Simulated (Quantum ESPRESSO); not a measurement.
## Grüneisen parameters and expansion of Be2C (Fm-3m)

Aim: how the vibrations of Be2C shift with volume, and the expansion that follows.

Experimental results on record:
- heat capacity C_P per formula unit 43.3 J/mol/K near room temperature (given in “High-Throughput Prediction of Finite-Temperature Properties using the Quasi-Harmonic Approximation”, 2016, arXiv:1603.06924)

Program: Quantum ESPRESSO 7.5. Level of theory: DFT PBE, scalar-relativistic, plane waves, SSSP efficiency pseudopotentials. Results are calculated unless marked as measured.

The database entry behind the starting cell differs from later determinations by our own check (0.1 to 0.3 % short, probably kX units), so it need not match the best structure at ambient conditions.

**1. Set-up**

It takes space group Fm-3m (No. 225, cubic). The conventional cell has a = 4.330 Å, b = 4.330 Å, c = 4.330 Å, α = 90.00°, β = 90.00°, γ = 90.00°. Be has 4 C at 1.87 Å nearest. C has 8 Be at 1.87 Å nearest. Farther neighbours are not listed.

Coordinates:

```cif
data_structure
_symmetry_space_group_name_H-M 'P 1'
_symmetry_Int_Tables_number 1
_cell_length_a 3.0618
_cell_length_b 3.0618
_cell_length_c 3.0618
_cell_angle_alpha 60.000
_cell_angle_beta 60.000
_cell_angle_gamma 60.000
_cell_volume 20.30
loop_
_atom_site_label
_atom_site_type_symbol
_atom_site_fract_x
_atom_site_fract_y
_atom_site_fract_z
_atom_site_occupancy
Be1 Be 0.25000 0.25000 0.25000 1
Be2 Be 0.75000 0.75000 0.75000 1
C3 C 0.00000 0.00000 0.00000 1
```

**2. A first coarse run**

Before spending time, one coarse run tells the gap and the pressure of the starting cell.

Input file probe.in:

```
&CONTROL
  calculation = 'scf'
  prefix      = 'x'
  outdir      = './tmp'
  pseudo_dir  = './pseudo'
  tprnfor     = .true.
  tstress     = .true.
  verbosity   = 'high'
/
&SYSTEM
  ibrav       = 0
  nat         = 3
  ntyp        = 2
  ecutwfc     = 60.0
  ecutrho     = 480.0
  occupations = 'smearing'
  smearing    = 'gaussian'
  degauss     = 0.01
/
&ELECTRONS
  conv_thr         = 1.0d-07
  mixing_beta      = 0.7
  electron_maxstep = 100
/
ATOMIC_SPECIES
 Be      9.0122  Be.upf
 C      12.0110  C.upf
CELL_PARAMETERS angstrom
     0.000000000    2.165000000    2.165000000
     2.165000000    0.000000000    2.165000000
     2.165000000    2.165000000    0.000000000
ATOMIC_POSITIONS crystal
 Be     0.250000000   0.250000000   0.250000000
 Be     0.750000000   0.750000000   0.750000000
 C      0.000000000   0.000000000   0.000000000
K_POINTS automatic
 8 8 8 0 0 0
```

The run is started by

```console
$ OMP_NUM_THREADS=1 mpirun -n 8 pw.x -nk 8 -in probe.in > probe.out
```

The program printed:

```text
Program PWSCF v.7.5

     This program is part of the open-source Quantum ESPRESSO suite
     for quantum simulation of materials; please cite
         "P. Giannozzi et al., J. Phys.:Condens. Matter 21 395502 (2009);
         "P. Giannozzi et al., J. Phys.:Condens. Matter 29 465901 (2017);
         "P. Giannozzi et al., J. Chem. Phys. 152 154105 (2020);
     in publications or presentations arising from this work. More details at

     file C.upf: wavefunction(s)  2S 2P renormalized
     Message from routine setup:
     using ibrav=0 with symmetry is DISCOURAGED, use correct ibrav instead

     G-vector sticks info
     --------------------
     sticks:   dense  smooth     PW     G-vecs:    dense   smooth      PW
     Sum        1111     559    169                24309     8609    1471

     Using Slab Decomposition

     bravais-lattice index     =            0
     lattice parameter (alat)  =       5.7859  a.u.
     unit-cell volume          =     136.9621 (a.u.)^3
     number of atoms/cell      =            3
     number of atomic types    =            2
     number of electrons       =        12.00
     number of Kohn-Sham states=           10
     kinetic-energy cutoff     =      60.0000  Ry
     charge density cutoff     =     480.0000  Ry
     scf convergence threshold =      1.0E-07
     mixing beta               =       0.7000
     number of iterations used =            8  plain     mixing
     Exchange-correlation= SLA  PW   PBX  PBC
                           (   1   4   3   4   0   0   0)

     celldm(1)=   5.785911  celldm(2)=   0.000000  celldm(3)=   0.000000
     celldm(4)=   0.000000  celldm(5)=   0.000000  celldm(6)=   0.000000

     crystal axes: (cart. coord. in units of alat)
               a(1) = (   0.000000   0.707107   0.707107 )
               a(2) = (   0.707107   0.000000   0.707107 )
               a(3) = (   0.707107   0.707107   0.000000 )

     reciprocal axes: (cart. coord. in units 2 pi/alat)
               b(1) = ( -0.707107  0.707107  0.707107 )
               b(2) = (  0.707107 -0.707107  0.707107 )
               b(3) = (  0.707107  0.707107 -0.707107 )

     PseudoPot. # 1 for Be read from file:
     ./pseudo/Be.upf
     Pseudo is Ultrasoft, Zval =  4.0
     Using radial grid of  769 points,  6 beta functions with:
                l(1) =   0
                l(2) =   0
                l(3) =   0
                l(4) =   1
                l(5) =   1
                l(6) =   2
     Q(r) pseudized with 10 coefficients,  rinner =    1.000   1.000   1.000
                                                       1.000   1.000

     PseudoPot. # 2 for C  read from file:
     ./pseudo/C.upf
     Pseudo is Projector augmented-wave + core cor, Zval =  4.0
     Shape of augmentation charge: PSQ
     Using radial grid of 1073 points,  4 beta functions with:
                l(1) =   0
                l(2) =   0
                l(3) =   1
                l(4) =   1
     Q(r) pseudized with 0 coefficients

     atomic species   valence    mass     pseudopotential
     Be                4.00     9.01220     Be( 1.00)
     C                 4.00    12.01100     C ( 1.00)

     48 Sym. Ops., with inversion, found

                                    s                        frac. trans.

      isym =  1     identity

 cryst.   s( 1) = (     1          0          0      )
                  (     0          1          0      )
                  (     0          0          1      )

 cart.    s( 1) = (  1.0000000 -0.0000000  0.0000000 )
                  ( -0.0000000  1.0000000  0.0000000 )
                  ( -0.0000000  0.0000000  1.0000000 )

      isym =  2     180 deg rotation - cart. axis [0,0,1]

 cryst.   s( 2) = (     0          1         -1      )
                  (     1          0         -1      )
                  (     0          0         -1      )

 cart.    s( 2) = ( -1.0000000  0.0000000  0.0000000 )
                  (  0.0000000 -1.0000000  0.0000000 )
                  (  0.0000000 -0.0000000  1.0000000 )

      isym =  3     180 deg rotation - cart. axis [0,1,0]

 cryst.   s( 3) = (     0         -1          1      )
                  (     0         -1          0      )
                  (     1         -1          0      )

 cart.    s( 3) = ( -1.0000000 -0.0000000 -0.0000000 )
                  (  0.0000000  1.0000000 -0.0000000 )
                  (  0.0000000  0.0000000 -1.0000000 )

      isym =  4     180 deg rotation - cart. axis [1,0,0]

 cryst.   s( 4) = (    -1          0          0      )
                  (    -1          0          1      )
                  (    -1          1          0      )

 cart.    s( 4) = (  1.0000000  0.0000000 -0.0000000 )
                  ( -0.0000000 -1.0000000 -0.0000000 )
                  ( -0.0000000 -0.0000000 -1.0000000 )

      isym =  5     180 deg rotation - cart. axis [1,1,0]

 cryst.   s( 5) = (    -1          0          1      )
[...]
cart.    s( 5) = ( -0.0000000  1.0000000 -0.0000000 )
[...]
isym =  6     180 deg rotation - cart. axis [1,-1,0]

 cryst.   s( 6) = (     0         -1          0      )
[...]
cart.    s( 6) = (  0.0000000 -1.0000000 -0.0000000 )
[...]
isym =  7      90 deg rotation - cart. axis [0,0,-1]

 cryst.   s( 7) = (     0          1          0      )
[...]
cart.    s( 7) = (  0.0000000  1.0000000  0.0000000 )
[...]
isym =  8      90 deg rotation - cart. axis [0,0,1]

 cryst.   s( 8) = (     1          0         -1      )
[...]
cart.    s( 8) = ( -0.0000000 -1.0000000  0.0000000 )
[...]
isym =  9     180 deg rotation - cart. axis [1,0,1]

 cryst.   s( 9) = (    -1          1          0      )
[...]
cart.    s( 9) = (  0.0000000  0.0000000  1.0000000 )
[...]
isym = 10     180 deg rotation - cart. axis [-1,0,1]

 cryst.   s(10) = (     0          0         -1      )
[...]
cart.    s(10) = ( -0.0000000  0.0000000 -1.0000000 )
[...]
isym = 11      90 deg rotation - cart. axis [0,1,0]

 cryst.   s(11) = (     0          0          1      )
[...]
cart.    s(11) = ( -0.0000000 -0.0000000  1.0000000 )
[...]
isym = 12      90 deg rotation - cart. axis [0,-1,0]

 cryst.   s(12) = (     1         -1          0      )
[...]
cart.    s(12) = (  0.0000000 -0.0000000 -1.0000000 )
[...]
k =-0.1768-0.5303 0.5303 (  1082 PWs)   bands (ev):

[...]
occupation numbers
[...]
k =-0.0884-0.4419 0.4419 (  1077 PWs)   bands (ev):

[...]
occupation numbers
[...]
k = 0.0000-0.3536 0.3536 (  1081 PWs)   bands (ev):

[...]
k = 0.5303-0.0000 0.0000 (  1074 PWs)   bands (ev):

[...]
k =-0.0884-0.6187 0.6187 (  1072 PWs)   bands (ev):

[...]
k = 0.0000-0.5303 0.5303 (  1069 PWs)   bands (ev):

[...]
k =-0.7071 0.0000 0.0000 (  1090 PWs)   bands (ev):

[...]
k = 0.3536 0.1768 0.0000 (  1063 PWs)   bands (ev):

[...]
occupation numbers
[...]
k =-0.2652-0.4419 0.6187 (  1070 PWs)   bands (ev):

[...]
occupation numbers
[...]
k =-0.1768-0.3536 0.5303 (  1072 PWs)   bands (ev):

[...]
occupation numbers
[...]
k =-0.1768-0.5303 0.7071 (  1077 PWs)   bands (ev):

[...]
occupation numbers
[...]
k =-0.0884-0.4419 0.6187 (  1083 PWs)   bands (ev):

   -89.3612 -89.3565  -1.3095   3.0192   4.5603   5.4574  14.5322  18.3862
    18.9437  22.0270

     occupation numbers
     1.0000   1.0000   1.0000   1.0000   1.0000   1.0000   0.0000   0.0000
     0.0000   0.0000

          k = 0.0000-0.3536 0.5303 (  1075 PWs)   bands (ev):

   -89.3607 -89.3571  -1.5023   2.9493   4.4589   6.1483  15.3077  17.8475
    19.2447  21.7036

     occupation numbers
     1.0000   1.0000   1.0000   1.0000   1.0000   1.0000   0.0000   0.0000
     0.0000   0.0000

          k =-0.7071 0.1768-0.0000 (  1082 PWs)   bands (ev):

   -89.3631 -89.3545  -1.2161   3.5241   4.4892   4.9400  13.0047  16.8615
    21.2447  23.2116

     occupation numbers
     1.0000   1.0000   1.0000   1.0000   1.0000   1.0000   0.0000   0.0000
     0.0000   0.0000

          k =-0.7071 0.3536 0.0000 (  1084 PWs)   bands (ev):

   -89.3588 -89.3588  -1.0433   3.8037   4.1585   4.1585  15.7693  18.2005
    19.6042  19.6042

     occupation numbers
     1.0000   1.0000   1.0000   1.0000   1.0000   1.0000   0.0000   0.0000
     0.0000   0.0000

     the Fermi energy is    10.6435 ev

!    total energy              =     -74.98818817 Ry
     estimated scf accuracy    <          8.0E-09 Ry
     smearing contrib. (-TS)   =      -0.00000000 Ry
     internal energy E=F+TS    =     -74.98818817 Ry

     The total energy is F=E-TS. E is the sum of the following terms:
     one-electron contribution =     -26.86539003 Ry
     hartree contribution      =      10.43640825 Ry
     xc contribution           =     -14.96909718 Ry
     ewald contribution        =     -37.42966153 Ry
     one-center paw contrib.   =      -6.16044769 Ry
      -> PAW hartree energy AE =       0.00000000 Ry
      -> PAW hartree energy PS =       0.00000000 Ry
      -> PAW xc energy AE      =       0.00000000 Ry
      -> PAW xc energy PS      =       0.00000000 Ry
      -> total E_H with PAW    =      10.43640825 Ry
      -> total E_XC with PAW   =     -14.96909718 Ry

     convergence has been achieved in   8 iterations

     Forces acting on atoms (cartesian axes, Ry/au):

     atom    1 type  1   force =     0.00000000    0.00000000   -0.00000000
     atom    2 type  1   force =    -0.00000000   -0.00000000    0.00000000
     atom    3 type  2   force =     0.00000000   -0.00000000   -0.00000000
     The non-local contrib.  to forces
     atom    1 type  1   force =    -0.00000000    0.00000000    0.00000000
     atom    2 type  1   force =    -0.00000000   -0.00000000   -0.00000000
     atom    3 type  2   force =    -0.00000000    0.00000000    0.00000000
     The ionic contribution  to forces
     atom    1 type  1   force =     0.00000000    0.00000000    0.00000000
     atom    2 type  1   force =    -0.00000000    0.00000000    0.00000000
     atom    3 type  2   force =     0.00000000    0.00000000    0.00000000
     The local contribution  to forces
     atom    1 type  1   force =    -0.00000000   -0.00000000   -0.00000000
     atom    2 type  1   force =    -0.00000000   -0.00000000   -0.00000000
     atom    3 type  2   force =     0.00000000    0.00000000    0.00000000
     The core correction contribution to forces
     atom    1 type  1   force =     0.00000000    0.00000000    0.00000000
     atom    2 type  1   force =     0.00000000    0.00000000    0.00000000
     atom    3 type  2   force =    -0.00000000   -0.00000000    0.00000000
     The Hubbard contrib.    to forces
     atom    1 type  1   force =     0.00000000    0.00000000    0.00000000
     atom    2 type  1   force =     0.00000000    0.00000000    0.00000000
     atom    3 type  2   force =     0.00000000    0.00000000    0.00000000
     The SCF correction term to forces
     atom    1 type  1   force =    -0.00000000   -0.00000000   -0.00000000
     atom    2 type  1   force =    -0.00000000    0.00000000   -0.00000000
     atom    3 type  2   force =    -0.00000000   -0.00000000   -0.00000000

     Total force =     0.000000     Total SCF correction =     0.000000

     Computing stress (Cartesian axis) and pressure

          total   stress  (Ry/bohr**3)                   (kbar)     P=        3.11
   0.00002114   0.00000000   0.00000000            3.11        0.00        0.00
   0.00000000   0.00002114   0.00000000            0.00        3.11        0.00
   0.00000000   0.00000000   0.00002114            0.00        0.00        3.11

     kinetic stress (kbar)  10612.48      0.00      0.00
                                0.00  10612.48      0.00
                                0.00      0.00  10612.48

     local   stress (kbar)   4500.20     -0.00     -0.00
                               -0.00   4500.20     -0.00
                               -0.00     -0.00   4500.20

     nonloc. stress (kbar)   -596.22     -0.00      0.00
                               -0.00   -596.22      0.00
                                0.00      0.00   -596.22

     hartree stress (kbar)   3736.43      0.00      0.00
                                0.00   3736.43      0.00
                                0.00      0.00   3736.43

     exc-cor stress (kbar)  -3649.32     -0.00      0.00
                               -0.00  -3649.32      0.00
                                0.00      0.00  -3649.32

     corecor stress (kbar)  -1199.94      0.00     -0.00
                                0.00  -1199.94     -0.00
                               -0.00     -0.00  -1199.94

     ewald   stress (kbar) -13400.53      0.00      0.00
                                0.00 -13400.53      0.00
                                0.00      0.00 -13400.53

     hubbard stress (kbar)      0.00      0.00      0.00
                                0.00      0.00      0.00
                                0.00      0.00      0.00

     DFT-D   stress (kbar)      0.00      0.00      0.00
[...]
XDM     stress (kbar)      0.00      0.00      0.00
[...]
dft-nl  stress (kbar)      0.00      0.00      0.00
                                0.00      0.00      0.00
                                0.00      0.00      0.00

     TS-vdW  stress (kbar)      0.00      0.00      0.00
                                0.00      0.00      0.00
                                0.00      0.00      0.00

     MDB     stress (kbar)      0.00      0.00      0.00
                                0.00      0.00      0.00
                                0.00      0.00      0.00

     3D-RISM stress (kbar)      0.00      0.00      0.00
                                0.00      0.00      0.00
                                0.00      0.00      0.00

     Writing all to output data dir ./tmp/x.save/ :
     XML data file, charge density, pseudopotentials, collected wavefunctions

   JOB DONE.
```

Elapsed: 2.5 s, on 8 MPI ranks of Arm Neoverse V1, shared host; 20 s of CPU time.

This step gave:

* volume per atom: 6.765 Å³
* pressure: 0.311 GPa
* gap on the k-mesh: 1.165 eV

The start is under 0.31 GPa at this level and looks like an insulator or semiconductor on this mesh.

(Part 1 of 8 ends here.)

[Logs are printed without paths, hosts, clocks, repeated set-up lines and the standing remarks that a program may print on its own settings, such as how far it seeks lower states.]

[Hosts, paths, dates, database ids (printed as entryN), source tags and the programs' standing remarks are cut or masked in the printed files.]

[A step with changed settings may run another functional than the one named; its input shows which.]

[Of the runs on displaced cells, only some may be shown.]
